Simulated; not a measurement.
# Effective band structure of ZnPt3, part 2 of 3

How much of the parent's band structure survives the superstructure in ZnPt3?

DFT, r2SCAN, plane-wave PAW, default files, scalar-relativistic (the session's first sound run).

So far: Starting point; Effective bands.

## 2. Effective bands (continued)

Maxima picked by a test of local sharpness, so broad peaks and shoulders can be missing; peaks within 0.45 eV of a curve's cut are left out. Valence peaks, by row:

```
photon energy (eV)  binding energy (eV)  height (% of the maximum within 13 eV)  main shell  its share (%)
              21.2                  7.1                                   31.64       Pt 5d          67.71
              21.2                 4.95                                   73.48       Pt 5d          98.38
              21.2                  3.8                                   78.81       Pt 5d          99.27
              21.2                  1.7                                     100       Pt 5d           99.6
              40.8                 7.15                                   44.41       Zn 3d          52.18
              40.8                 4.95                                   74.53       Pt 5d          96.82
              40.8                  3.8                                   78.99       Pt 5d          98.85
              40.8                  1.7                                     100       Pt 5d          99.41
               900                  7.2                                     100       Zn 3d          83.91
               900                 5.05                                   60.85       Pt 5d          84.34
               900                 3.85                                   59.65       Pt 5d          93.84
               900                  1.7                                   73.66       Pt 5d          96.78
              1487                  7.2                                   68.98       Zn 3d          67.91
              1487                    5                                   76.83       Pt 5d          92.68
              1487                 3.85                                   79.67       Pt 5d          96.92
              1487                  1.7                                     100       Pt 5d          98.36
              5415                  7.1                                   30.71       Pt 5d          69.12
              5415                 4.95                                   73.94       Pt 5d          96.89
              5415                  3.8                                   79.16       Pt 5d          97.94
              5415                  1.7                                     100       Pt 5d          98.71
```

Shapes are the site's partial DOS without matrix elements, which overweights lines from ligand s bands. Table of intensity by emission energy less the core level's binding energy, zero at the Fermi level; read off at these points; values in % of the unpolarised maximum:

```
emission energy less the core level's binding energy (eV)  Pt L-beta5  Zn L-alpha
                                                   -11.50        16.8        2.81
                                                   -11.00        19.0        3.61
                                                   -10.50        21.7        4.80
                                                   -10.00        25.0        6.70
                                                    -9.50        28.9        10.0
                                                    -9.00        33.5        16.4
                                                    -8.50        38.8        30.4
                                                    -8.00        44.9        58.5
                                                    -7.50        51.8        92.5
                                                    -7.22        55.8        99.9
                                                    -7.00        59.2        95.3
                                                    -6.50        66.9        64.7
                                                    -6.00        74.7        38.2
                                                    -5.50        82.1        25.2
                                                    -5.00        88.6        18.3
                                                    -4.50        93.8        13.1
                                                    -4.00        97.5        9.27
                                                    -3.50        99.6        6.80
                                                    -3.12       100.0        5.59
                                                    -3.00        99.9        5.32
                                                    -2.50        98.5        4.63
                                                    -2.00        95.2        4.29
                                                    -1.50        89.8        3.67
                                                    -1.00        82.6        2.77
                                                    -0.50        74.1        2.03
                                                     0.00        64.9        1.53
                                                     0.50        55.9        1.17
                                                     1.00        47.7       0.953
```

Sums over each group's atoms; left-over states aren't shared out by site. Site centres, by row:

```
group  element  shell  occupied states  centre of occupied part (eV)  centre up to the window's top (eV)
  Pt1       Pt     6s            3.158                        -5.724                             -0.7338
  Pt1       Pt     5d            27.15                        -3.437                              -2.947
  Zn4       Zn     4s           0.9643                        -5.549                              -0.509
  Zn4       Zn     3d            9.972                         -6.93                              -6.907
```

Window up to 11.0 eV. Shell moments, by row:

```
element  shell  occupied states an atom  centre of occupied part (eV)  rms width of occupied part (eV)  centre up to the window's top (eV)  rms width up to the window's top (eV)
     Pt     6s                    1.053                        -5.724                            2.682                             -0.7338                                  6.052
     Pt    6p*                   0.2105                        -2.982                            2.089                               6.319                                  4.168
     Pt     5d                     9.05                        -3.437                            1.897                              -2.947                                  2.484
     Zn     4s                   0.9643                        -5.549                            2.949                              -0.509                                   5.71
     Zn     3d                    9.972                         -6.93                           0.9965                              -6.907                                  1.117
     Zn    4p*                   0.1828                        -2.651                            1.852                               6.476                                  3.966
```

Shapes are the site's partial DOS without matrix elements, which overweights lines from ligand s bands. Emission peaks, by row:

```
      line  energy (eV)  height (%)
Pt L-beta5        -3.15         100
Zn L-alpha         -7.2         100
```

Broadened DOS, unweighted empty DOS against E, zero at the Fermi level; read off at these points:

```
E (eV)  broadened DOS, unweighted empty DOS (states/eV/cell)
-0.750                                               0.00694
-0.500                                                0.0957
-0.250                                                 0.559
 0.000                                                  1.51
 0.250                                                  2.10
 0.500                                                  1.78
 0.750                                                  1.12
 1.000                                                 0.614
 1.250                                                 0.364
 1.500                                                 0.342
 1.750                                                 0.550
 2.000                                                 0.985
 2.250                                                  1.42
 2.500                                                  1.55
 2.750                                                  1.42
 3.000                                                  1.25
 3.250                                                  1.12
 3.500                                                  1.04
 3.750                                                 0.974
 4.000                                                 0.933
 4.250                                                 0.898
 4.500                                                 0.895
 4.750                                                  1.02
 5.000                                                  1.20
 5.250                                                  1.23
 5.500                                                  1.20
 5.750                                                  1.26
 6.000                                                  1.37
 6.175                                                  1.42
 6.250                                                  1.42
 6.500                                                  1.34
 6.750                                                  1.23
 7.000                                                  1.17
 7.250                                                  1.17
 7.500                                                  1.17
 7.750                                                  1.16
 8.000                                                  1.18
 8.250                                                  1.24
 8.500                                                  1.28
 8.750                                                  1.20
 9.000                                                  1.10
 9.250                                                  1.22
 9.500                                                  1.49
 9.675                                                  1.60
 9.750                                                  1.59
10.000                                                  1.49
10.250                                                  1.51
```

The spectra weight each projected shell by its atomic cross section (Dirac–Hartree–Slater) and angular factor, for linear light with the analyser at 54.7° from the polarisation. Broadening, on top of any smearing of the DOS itself: a Gaussian of 0.6 eV and a Lorentzian of 0.05 eV plus 0.08 times the binding energy (full widths), Fermi edge at 20 K. Curves are cut 10 eV under the photon energy, above any shell that the free atom's threshold puts out of reach, or at the lower edge of the window: 11.2 eV at 21.2 eV, 11.9 eV at 40.8 eV, 11.9 eV at 900 eV, 11.9 eV at 1486.7 eV and 11.9 eV at 5414.7 eV. A star in tables and legends marks shells that hold the states left over by the projection (1.7 % of the filled ones), a stand-in for orbitals that the files don't project on. Dipole terms alone, which is rough above 3 keV; no background, satellites or final-state effects.

Share of each shell in the spectrum's area (%), by photon energy:

```
shell  21.2 eV  40.8 eV  900 eV  1486.7 eV  5414.7 eV
Pt 6s      0.2      0.0     0.9        1.2        2.9
Pt 5d     95.8     91.6    67.9       83.1       93.6
Zn 3d      3.8      8.3    30.6       15.1        2.5
```

Cross sections used, in Mb an electron:

```
shell  21.2 eV  40.8 eV  900 eV  1486.7 eV  5414.7 eV
Pt 6s    0.067    0.012  5.8e-4     2.6e-4     2.9e-5
Pt 5d      3.6      3.1  0.0049     0.0022     1.1e-4
Zn 3d     0.39     0.76   0.006     0.0011     8.0e-6
```

States with weight above 0.08 nearest the zero at Γ of the zone, within the window kept, -8.7 to 3.9 eV (levels that the program groups as degenerate share a row):

```
E (eV)  weight, total
 -7.75           0.23
 -7.52           0.44
 -5.45           1.31
 -4.79           0.63
 -1.98           1.34
 -0.85           1.08
```

States with weight above 0.08 nearest the zero at X of the zone, within the window kept, -8.7 to 3.9 eV (levels that the program groups as degenerate share a row):

```
E (eV)  weight, total
 -7.75           0.59
 -7.52           0.85
 -7.37           0.33
 -5.45           0.56
 -4.79           0.46
 -1.98           0.55
 -0.85           0.31
  0.24           0.33
  0.79           1.00
  1.30           0.98
```

States with weight above 0.08 nearest the zero at U of the zone, within the window kept, -8.7 to 3.9 eV (levels that the program groups as degenerate share a row):

```
E (eV)  weight, total
 -6.38           0.35
 -5.12           0.56
 -5.08           0.14
 -4.63           0.30
 -3.75           0.49
 -1.86           0.28
 -1.76           0.27
 -1.54           0.31
 -0.96           0.40
 -0.11           0.44
```

States with weight above 0.08 nearest the zero at K of the zone, within the window kept, -8.7 to 3.9 eV (levels that the program groups as degenerate share a row):

```
E (eV)  weight, total
 -6.38           0.35
 -5.12           0.56
 -5.08           0.14
 -4.63           0.30
 -3.75           0.49
 -1.86           0.28
 -1.76           0.27
 -1.54           0.31
 -0.96           0.40
 -0.11           0.44
```

At the Fermi level the DOS is 3.86 states/eV a cell, and on the broadened curves Pt 5d holds 74 % of the total there.

Run time: 13 s on 4 threads of Intel Xeon Platinum 8488C (Sapphire Rapids), shared host (SCF, states at listed k-points, bands and DOS, r2SCAN, ZnPt3, 4 atoms, k-mesh 10×10×10, cutoff 500 eV, dense mesh 12×12×12).

(Continued in part 3 of 3.)

[Logs are printed without paths, hosts, clocks, repeated set-up lines and the standing remarks that a program may print on its own settings, such as how far it seeks lower states.]

[Hosts, paths, dates, database ids (printed as entryN), source tags and the programs' standing remarks are cut or masked in the printed files.]

[Maps of the electrostatic potential energy from the program leave out the sawtooth potential of an applied field or a dipole correction, so their vacuum need not be flat; work functions include it.]
